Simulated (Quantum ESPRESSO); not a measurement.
## CrSBr: which magnetic order is lowest

Wanted: the moments of CrSBr and the energy of each order that was tried.

Method: PBEsol with U = 3.5 eV on Cr d (ortho-atomic projectors); plane waves with GBRV 1.5 PBEsol potentials, no spin-orbit coupling, in Quantum ESPRESSO 7.5.

**Measured values to reproduce.**

“Dynamic Magnetic Crossover at the Origin of the Hidden-Order in van der Waals Antiferromagnet CrSBr” (2022, arxiv:2203.11785) reports for CrSBr, orthorhombic FeOCl-type, by neutron powder diffraction, Rietveld (ground CVT-grown single crystals, 1.8 K): moment (ordered moment per Cr) 3.09 ± 0.01 μB.

## (1) The starting structure

Symmetry: Pmmn, No. 59, orthorhombic system. The conventional cell has a = 3.540 Å, b = 4.755 Å, c = 8.394 Å, α = 90.00°, β = 90.00°, γ = 90.00°. Cr has 4 S at 2.39 to 2.42 Å and 2 Br at 2.51 Å nearest. Nearest to S lie 4 Cr at 2.39 to 2.42 Å. Br has 2 Cr at 2.51 Å nearest. Farther neighbours and most contacts between anions are not listed.

Structure file:

```cif
data_structure
_symmetry_space_group_name_H-M 'Pmmn:1'
_symmetry_Int_Tables_number 59
_cell_length_a 3.5405
_cell_length_b 4.7555
_cell_length_c 8.3940
_cell_angle_alpha 90.000
_cell_angle_beta 90.000
_cell_angle_gamma 90.000
_cell_volume 141.33
loop_
_atom_site_label
_atom_site_type_symbol
_atom_site_symmetry_multiplicity
_atom_site_Wyckoff_symbol
_atom_site_fract_x
_atom_site_fract_y
_atom_site_fract_z
_atom_site_occupancy
Cr1 Cr 2 b 0.50000 0.00000 0.87874 1
S1 S 2 a 0.50000 0.50000 0.92950 1
Br1 Br 2 a 0.00000 0.00000 0.66596 1
```

The cell comes from Materials Project 2023-11-01, a database of computed structures, and need not be the stable phase.

## (2) Start 1: ferro ++

The signs are those of the starting moments on the seeded atoms, the atoms that are given a moment.

File pw.in:

```
&CONTROL
  calculation = 'scf'
  prefix = 'pwscf'
  outdir = './tmp'
  pseudo_dir = './pseudo'
  disk_io = 'nowf'
/
&SYSTEM
  ibrav = 0
  celldm(1) = 8
  nat = 6
  ntyp = 3
  ecutwfc = 40
  ecutrho = 280
  nbnd = 40
  occupations = 'smearing'
  smearing = 'fd'
  degauss = 0.00367493
  nspin = 2
  starting_magnetization(1) = 0.2143
  starting_magnetization(2) = 0
  starting_magnetization(3) = 0
/
&ELECTRONS
  conv_thr = 1.2d-08
  electron_maxstep = 150
  mixing_beta = 0.3
/
ATOMIC_SPECIES
Cr     51.9961 cr_pbesol_v1.5.uspp.F.UPF
S      32.0600 s_pbesol_v1.4.uspp.F.UPF
Br     79.9040 br_pbesol_v1.4.uspp.F.UPF
CELL_PARAMETERS alat
   0.8363115576062    0.0000000000000    0.0000000000000
   0.0000000000000    1.1233174237334    0.0000000000000
   0.0000000000000    0.0000000000000    1.9828051400013
ATOMIC_POSITIONS crystal
Cr      0.5000000000    0.0000000000    0.8787434000
Cr      0.0000000000    0.5000000000    0.1212566000
S       0.5000000000    0.5000000000    0.9295014300
S       0.0000000000    0.0000000000    0.0704985700
Br      0.0000000000    0.0000000000    0.6659578600
Br      0.5000000000    0.5000000000    0.3340421400
K_POINTS automatic
6 6 6 0 0 0
HUBBARD {ortho-atomic}
U Cr-3d 3.5000
```

Command:

```bash
> OMP_NUM_THREADS=1 mpirun -n 4 pw.x -nk 4 -in pw.in > pw.out
```

What it wrote:

```text
Program PWSCF v.7.5 starts

     Message from routine setup:
     using ibrav=0 with symmetry is DISCOURAGED, use correct ibrav instead

     K-points division:     npool     =       4
     Subspace diagonalization in iterative solution of the eigenvalue problem:

     G-vector sticks info
     --------------------
     sticks:   dense  smooth     PW     G-vecs:    dense   smooth      PW
     Sum        1329     771    233                75421    32697    5423

     Using Slab Decomposition

     bravais-lattice index     =            0
     lattice parameter (alat)  =       8.0000  a.u.
     unit-cell volume          =     953.7193 (a.u.)^3
     number of atoms/cell      =            6
     number of atomic types    =            3
     number of electrons       =        54.00
     number of Kohn-Sham states=           40
     kinetic-energy cutoff     =      40.0000  Ry
     charge density cutoff     =     280.0000  Ry
     scf convergence threshold =      1.2E-08
     mixing beta               =       0.3000
     number of iterations used =            8  plain     mixing
     Exchange-correlation= SLA  PW   PSX  PSC
                           (   1   4  10   8   0   0   0)
     Hubbard projectors: ortho-atomic
     Hubbard parameters of DFT+U (Dudarev formulation) in eV:
     U(Cr-3d) =  3.5000

     Internal variables: lda_plus_u =T, lda_plus_u_kind = 0

     Internal variables: orbital_resolved =F, hub_pot_fix =F, apply_U = F

     celldm(1)=   8.000000  celldm(2)=   0.000000  celldm(3)=   0.000000
     celldm(4)=   0.000000  celldm(5)=   0.000000  celldm(6)=   0.000000

     crystal axes: (cart. coord. in units of alat)
               a(1) = (   0.836312   0.000000   0.000000 )
               a(2) = (   0.000000   1.123317   0.000000 )
               a(3) = (   0.000000   0.000000   1.982805 )

     reciprocal axes: (cart. coord. in units 2 pi/alat)
               b(1) = (  1.195727  0.000000  0.000000 )
               b(2) = (  0.000000  0.890220  0.000000 )
               b(3) = (  0.000000  0.000000  0.504336 )

     PseudoPot. # 1 for Cr read from file:
     cr_pbesol_v1.5.uspp.F.UPF
     Pseudo is Ultrasoft + core correction, Zval = 14.0
     Generated by new atomic code, or converted to UPF format
     Using radial grid of  857 points,  6 beta functions with:
                l(1) =   0
                l(2) =   0
                l(3) =   1
                l(4) =   1
                l(5) =   2
                l(6) =   2
     Q(r) pseudized with  8 coefficients,  rinner =    0.950   0.950   0.950
                                                       0.950   0.950

     PseudoPot. # 2 for S  read from file:
     s_pbesol_v1.4.uspp.F.UPF
     Pseudo is Ultrasoft + core correction, Zval =  6.0
     Generated by new atomic code, or converted to UPF format
     Using radial grid of  907 points,  6 beta functions with:
                l(1) =   0
                l(2) =   0
                l(3) =   1
                l(4) =   1
                l(5) =   2
                l(6) =   2
     Q(r) pseudized with  8 coefficients,  rinner =    1.300   1.300   1.300
                                                       1.300   1.300

     PseudoPot. # 3 for Br read from file:
     br_pbesol_v1.4.uspp.F.UPF
     Pseudo is Ultrasoft + core correction, Zval =  7.0
     Generated by new atomic code, or converted to UPF format
     Using radial grid of  879 points,  6 beta functions with:
                l(1) =   0
                l(2) =   0
                l(3) =   1
                l(4) =   1
                l(5) =   2
                l(6) =   2
     Q(r) pseudized with  8 coefficients,  rinner =    1.200   1.200   1.200
                                                       1.200   1.200

     atomic species   valence    mass     pseudopotential
     Cr               14.00    51.99610     Cr( 1.00)
     S                 6.00    32.06000     S ( 1.00)
     Br                7.00    79.90400     Br( 1.00)

     Starting magnetic structure
     atomic species   magnetization
     Cr              0.214
     S               0.000
     Br              0.000

      8 Sym. Ops., with inversion, found ( 4 have fractional translation)

   Cartesian axes

     site n.     atom                  positions (alat units)
         1        Cr     tau(   1) = (   0.4181558   0.0000000   1.7423769  )
         2        Cr     tau(   2) = (   0.0000000   0.5616587   0.2404282  )
         3        S      tau(   3) = (   0.4181558   0.5616587   1.8430202  )
         4        S      tau(   4) = (   0.0000000   0.0000000   0.1397849  )
         5        Br     tau(   5) = (   0.0000000   0.0000000   1.3204647  )
         6        Br     tau(   6) = (   0.4181558   0.5616587   0.6623405  )

     number of k points=    64  Fermi-Dirac smearing, width (Ry)=  0.0037
                       cart. coord. in units 2pi/alat
        k(    1) = (   0.0000000   0.0000000   0.0000000), wk =   0.0046296
        k(    2) = (   0.0000000   0.0000000   0.0840560), wk =   0.0092593
        k(    3) = (   0.0000000   0.0000000   0.1681120), wk =   0.0092593
        k(    4) = (   0.0000000   0.0000000  -0.2521680), wk =   0.0046296
        k(    5) = (   0.0000000   0.1483701   0.0000000), wk =   0.0092593
        [... 59 further k-points ...]

     Dense  grid:    75421 G-vectors     FFT dimensions: (  36,  48,  90)

     Smooth grid:    32697 G-vectors     FFT dimensions: (  30,  40,  64)

     Check: negative core charge=   -0.000003
     Generating pointlists ...
     new r_m :   0.2331 (alat units)  1.8651 (a.u.) for type    1
     new r_m :   0.2331 (alat units)  1.8651 (a.u.) for type    2
     new r_m :   0.2450 (alat units)  1.9603 (a.u.) for type    3

     Initial potential from superposition of free atoms

     starting charge      51.9999, renormalised to      54.0000

     negative rho (up, down):  2.198E-03 1.417E-03

     STARTING HUBBARD OCCUPATIONS:

     =================== HUBBARD OCCUPATIONS ===================
     ------------------------ ATOM    1 ------------------------
     Tr[ns(  1)] (up, down, total) =   3.40000  0.00000  3.40000
     Atomic magnetic moment for atom   1 =   3.40000
     [... lines left out ...]
     ------------------------ ATOM    2 ------------------------
     Tr[ns(  2)] (up, down, total) =   3.40000  0.00000  3.40000
     Atomic magnetic moment for atom   2 =   3.40000
     [... lines left out ...]
     Number of occupied Hubbard levels =    6.8000

     Atomic wfc used for Hubbard projectors are orthogonalized

     Starting wfcs are   36 randomized atomic wfcs +    4 random wfcs

     Self-consistent Calculation

     iteration #  1     ecut=    40.00 Ry     beta= 0.30
     Davidson diagonalization with overlap
     ethr =  1.00E-02,  avg # of iterations =  5.9

     =================== HUBBARD OCCUPATIONS ===================
     ------------------------ ATOM    1 ------------------------
     Tr[ns(  1)] (up, down, total) =   3.59338  0.38057  3.97395
     Atomic magnetic moment for atom   1 =   3.21281
     [... lines left out ...]
     ------------------------ ATOM    2 ------------------------
     Tr[ns(  2)] (up, down, total) =   3.59338  0.38057  3.97395
     Atomic magnetic moment for atom   2 =   3.21281
     [... lines left out ...]
     Number of occupied Hubbard levels =    7.9479

     negative rho (up, down):  1.396E-03 2.390E-03

     total energy              =    -479.61254147 Ry
     estimated scf accuracy    <       1.11232418 Ry

     total magnetization       =     6.00 Bohr mag/cell
     absolute magnetization    =     6.95 Bohr mag/cell

     iteration #  2     ecut=    40.00 Ry     beta= 0.30
     Davidson diagonalization with overlap
     ethr =  2.06E-03,  avg # of iterations =  2.0

     negative rho (up, down):  6.074E-04 2.984E-03

     total energy              =    -479.83787688 Ry
     estimated scf accuracy    <       0.09307456 Ry

     total magnetization       =     6.00 Bohr mag/cell
     absolute magnetization    =     7.24 Bohr mag/cell

     iteration #  3     ecut=    40.00 Ry     beta= 0.30
     Davidson diagonalization with overlap
     ethr =  1.72E-04,  avg # of iterations =  9.3

     negative rho (up, down):  0.000E+00 4.401E-03

     total energy              =    -479.85926093 Ry
     estimated scf accuracy    <       0.03313127 Ry

     total magnetization       =     6.00 Bohr mag/cell
     absolute magnetization    =     7.25 Bohr mag/cell

     [... further iterations left out ...]

     iteration # 10     ecut=    40.00 Ry     beta= 0.30
     Davidson diagonalization with overlap
     ethr =  7.54E-09,  avg # of iterations =  4.7

     negative rho (up, down):  0.000E+00 7.125E-03

     total energy              =    -479.87158175 Ry
     estimated scf accuracy    <       0.00000124 Ry

     total magnetization       =     6.00 Bohr mag/cell
     absolute magnetization    =     7.48 Bohr mag/cell

     iteration # 11     ecut=    40.00 Ry     beta= 0.30
     Davidson diagonalization with overlap
     ethr =  2.29E-09,  avg # of iterations =  3.1

     negative rho (up, down):  0.000E+00 7.126E-03

     total energy              =    -479.87158273 Ry
     estimated scf accuracy    <       0.00000029 Ry

     total magnetization       =     6.00 Bohr mag/cell
     absolute magnetization    =     7.49 Bohr mag/cell

     iteration # 12     ecut=    40.00 Ry     beta= 0.30
     Davidson diagonalization with overlap
     ethr =  5.38E-10,  avg # of iterations =  3.8

     negative rho (up, down):  0.000E+00 7.127E-03

     total energy              =    -479.87158305 Ry
     estimated scf accuracy    <       0.00000004 Ry

     total magnetization       =     6.00 Bohr mag/cell
     absolute magnetization    =     7.49 Bohr mag/cell

     iteration # 13     ecut=    40.00 Ry     beta= 0.30
     Davidson diagonalization with overlap
     ethr =  8.17E-11,  avg # of iterations =  4.4

     negative rho (up, down):  0.000E+00 7.129E-03

     Magnetic moment per site  (integrated on atomic sphere of radius R)
     atom   1 (R=0.233)  charge= 11.8246  magn=  2.9575
     atom   2 (R=0.233)  charge= 11.8246  magn=  2.9575
     atom   3 (R=0.233)  charge=  4.1086  magn= -0.2136
     atom   4 (R=0.233)  charge=  4.1086  magn= -0.2136
     atom   5 (R=0.245)  charge=  4.7584  magn= -0.0622
     atom   6 (R=0.245)  charge=  4.7584  magn= -0.0622

     End of self-consistent calculation

     =================== HUBBARD OCCUPATIONS ===================
     ------------------------ ATOM    1 ------------------------
     Tr[ns(  1)] (up, down, total) =   3.85844  0.51038  4.36881
     Atomic magnetic moment for atom   1 =   3.34806
     [... lines left out ...]
     ------------------------ ATOM    2 ------------------------
     Tr[ns(  2)] (up, down, total) =   3.85844  0.51038  4.36881
     Atomic magnetic moment for atom   2 =   3.34806
     [... lines left out ...]
     Number of occupied Hubbard levels =    8.7376

     Number of k-points >= 100: set verbosity='high' to print the bands.

     the Fermi energy is     5.3461 ev

!    total energy              =    -479.87158323 Ry
     estimated scf accuracy    <          6.7E-09 Ry
     smearing contrib. (-TS)   =      -0.00000519 Ry
     internal energy E=F+TS    =    -479.87157804 Ry

     The total energy is F=E-TS. E is the sum of the following terms:
     one-electron contribution =    -396.07325650 Ry
     hartree contribution      =     213.03586842 Ry
     xc contribution           =    -100.75627840 Ry
     ewald contribution        =    -196.33329426 Ry
     Hubbard energy            =       0.25538270 Ry

     total magnetization       =     6.00 Bohr mag/cell
     absolute magnetization    =     7.49 Bohr mag/cell

     convergence has been achieved in  13 iterations

=------------------------------------------------------------------------------=
   JOB DONE.
=------------------------------------------------------------------------------=
```

The job ended after 2 min (4 MPI ranks of Arm Neoverse V2, shared host; peak memory 1 GiB).

Spin moment in the atom's sphere by atom:

| atom | spin moment in the atom's sphere (μB) |
| --- | --- |
| Cr1 | 2.96 |
| Cr2 | 2.96 |
| S3 | -0.21 |
| S4 | -0.21 |
| Br5 | -0.06 |
| Br6 | -0.06 |

This step gave:

```
smearing term TS       : 7.06e-5 eV
magnetization          : 6 μB
absolute magnetization : 7.487 μB
final state            : ferromagnetic
```

Spin density in the ac plane at fractional y = 0.000, with atoms of Cr and S and Br within 0.2 Å of it.

Values in e/Å³, 24 rows by 14 columns, each cell a mean:
```
 0.0  0.0  0.0  0.0  0.1  0.1  0.4  0.5  0.3  0.1  0.1  0.0  0.0  0.0
 0.0  0.0  0.0  0.1  0.2  0.4  1.1  2.4  0.9  0.4  0.2  0.1  0.0  0.0
 0.0  0.0  0.1  0.2  0.5  1.6  2.9  3.5  2.7  1.3  0.4  0.1  0.0  0.0
 0.0  0.0  0.0  0.1  0.3  0.7  1.6  2.9  1.4  0.6  0.2  0.1  0.0  0.0
 0.0  0.0  0.0  0.0  0.1  0.2  0.5  0.9  0.4  0.1  0.1  0.0  0.0  0.0
 0.0  0.0  0.0  0.0  0.0  0.1  0.1  0.2  0.1  0.1  0.0  0.0  0.0  0.0
 0.0  0.0  0.0  0.0  0.0  0.0  0.0  0.0  0.0  0.0  0.0  0.0  0.0  0.0
 0.0  0.0  0.0  0.0  0.0  0.0  0.0  0.0  0.0  0.0  0.0  0.0  0.0  0.0
 0.0  0.0  0.0  0.0  0.0  0.0  0.0  0.0  0.0  0.0  0.0  0.0  0.0  0.0
 0.0  0.0  0.0  0.0  0.0  0.0  0.0  0.0  0.0  0.0  0.0  0.0  0.0  0.0
 0.0  0.0  0.0  0.0  0.0  0.0  0.0  0.0  0.0  0.0  0.0  0.0  0.0  0.0
 0.0  0.0  0.0  0.0  0.0  0.0  0.0  0.0  0.0  0.0  0.0  0.0  0.0  0.0
 0.0  0.0  0.0  0.0  0.0  0.0  0.0  0.0  0.0  0.0  0.0  0.0  0.0  0.0
 0.0  0.0  0.0  0.0  0.0  0.0  0.0  0.0  0.0  0.0  0.0  0.0  0.0  0.0
 0.0  0.0  0.0  0.0  0.0  0.0  0.0  0.0  0.0  0.0  0.0  0.0  0.0  0.0
 0.0  0.0  0.0  0.0  0.0  0.0  0.0  0.0  0.0  0.0  0.0  0.0  0.0  0.0
 0.0  0.0  0.0  0.0  0.0  0.0  0.0  0.0  0.0  0.0  0.0  0.0  0.0  0.0
 0.0  0.0  0.0  0.0  0.0  0.0  0.0  0.0  0.0  0.0  0.0  0.0  0.0  0.0
 0.0  0.0  0.0  0.0  0.0  0.0  0.0  0.0  0.0  0.0  0.0  0.0  0.0  0.0
 0.0  0.0  0.0  0.0  0.0  0.0  0.0  0.0  0.0  0.0  0.0  0.0  0.0  0.0
 0.0 -0.1 -0.1  0.0  0.0  0.0  0.0  0.0  0.0  0.0  0.0 -0.1 -0.1 -0.1
-0.1 -0.1 -0.1 -0.1  0.0  0.0  0.0  0.0  0.0  0.0  0.0 -0.1 -0.1  0.0
-0.1  0.0 -0.1  0.0  0.0  0.0  0.0  0.0  0.0  0.0  0.0  0.0  0.0  0.0
-0.1 -0.1  0.0  0.0  0.0  0.1  0.1  0.1  0.1  0.1  0.0  0.0  0.0 -0.1
```
Columns run along a (3.5 Å), rows up along c (8.4 Å). Atoms in or near the plane, at fractional coordinates: Cr at (0.50, 0.88), S at (0.00, 0.07), Br at (0.00, 0.67).

Valence density in the ac plane at fractional y = 0.000, with atoms of Cr and S and Br within 0.2 Å of it. It is the smooth field of the valence electrons, not physical close to the nuclei.

Values in e/Å³, 24 rows by 14 columns, each cell a mean:
```
 1  1  1  1  0  1  1  2  1  1  0  1  1  1
 0  0  0  0  1  3  8 11  7  3  1  0  0  0
 0  0  0  0  2  8 13  6 12  6  1  0  0  0
 0  0  0  0  1  5 11 11 10  4  1  0  0  0
 0  0  0  0  1  1  3  4  2  1  0  0  0  0
 1  1  1  1  0  0  0  0  0  0  0  1  1  1
 1  1  1  1  0  0  0  0  0  0  1  1  1  1
 3  1  1  1  1  0  0  0  0  0  1  1  1  1
 1  1  1  1  0  0  0  0  0  0  1  1  1  1
 1  1  1  1  0  0  0  0  0  0  0  1  1  1
 1  1  0  0  0  0  0  0  0  0  0  0  0  1
 0  0  0  0  0  0  0  0  0  0  0  0  0  0
 0  0  0  0  0  0  0  0  0  0  0  0  0  0
 0  0  0  0  0  0  0  0  0  0  0  0  0  0
 0  0  0  0  0  0  0  0  0  0  0  0  0  0
 0  0  0  0  0  0  0  0  0  0  0  0  0  0
 0  0  0  0  0  0  0  0  0  0  0  0  0  0
 0  0  0  0  0  0  0  0  0  0  0  0  0  0
 0  0  0  0  0  0  0  0  0  0  0  0  0  0
 1  1  0  0  0  0  0  0  0  0  0  0  0  1
 1  1  1  1  0  0  0  0  0  0  0  1  1  1
 1  1  1  1  0  0  0  0  0  0  0  1  1  1
 1  1  1  1  0  0  0  0  0  0  1  1  1  1
 1  1  1  1  0  0  0  0  0  0  1  1  1  1
```
Columns run along a (3.5 Å), rows up along c (8.4 Å). Atoms in or near the plane, at fractional coordinates: Cr at (0.50, 0.88), S at (0.00, 0.07), Br at (0.00, 0.67).

(Continued in part 2 of 3.)

[Logs and program files are shortened in this print: banners, set-up blocks, solver, clock and traceback lines can be left out without a mark of their own.]

[Logs are printed without paths, hosts, clocks, repeated set-up lines and the standing remarks that a program may print on its own settings, such as how far it seeks lower states.]

[Hosts, paths, dates, database ids (printed as entryN), source tags and the programs' standing remarks are cut or masked in the printed files.]

[Where a cell is said to come from a database of computed structures, the database is the Materials Project.]
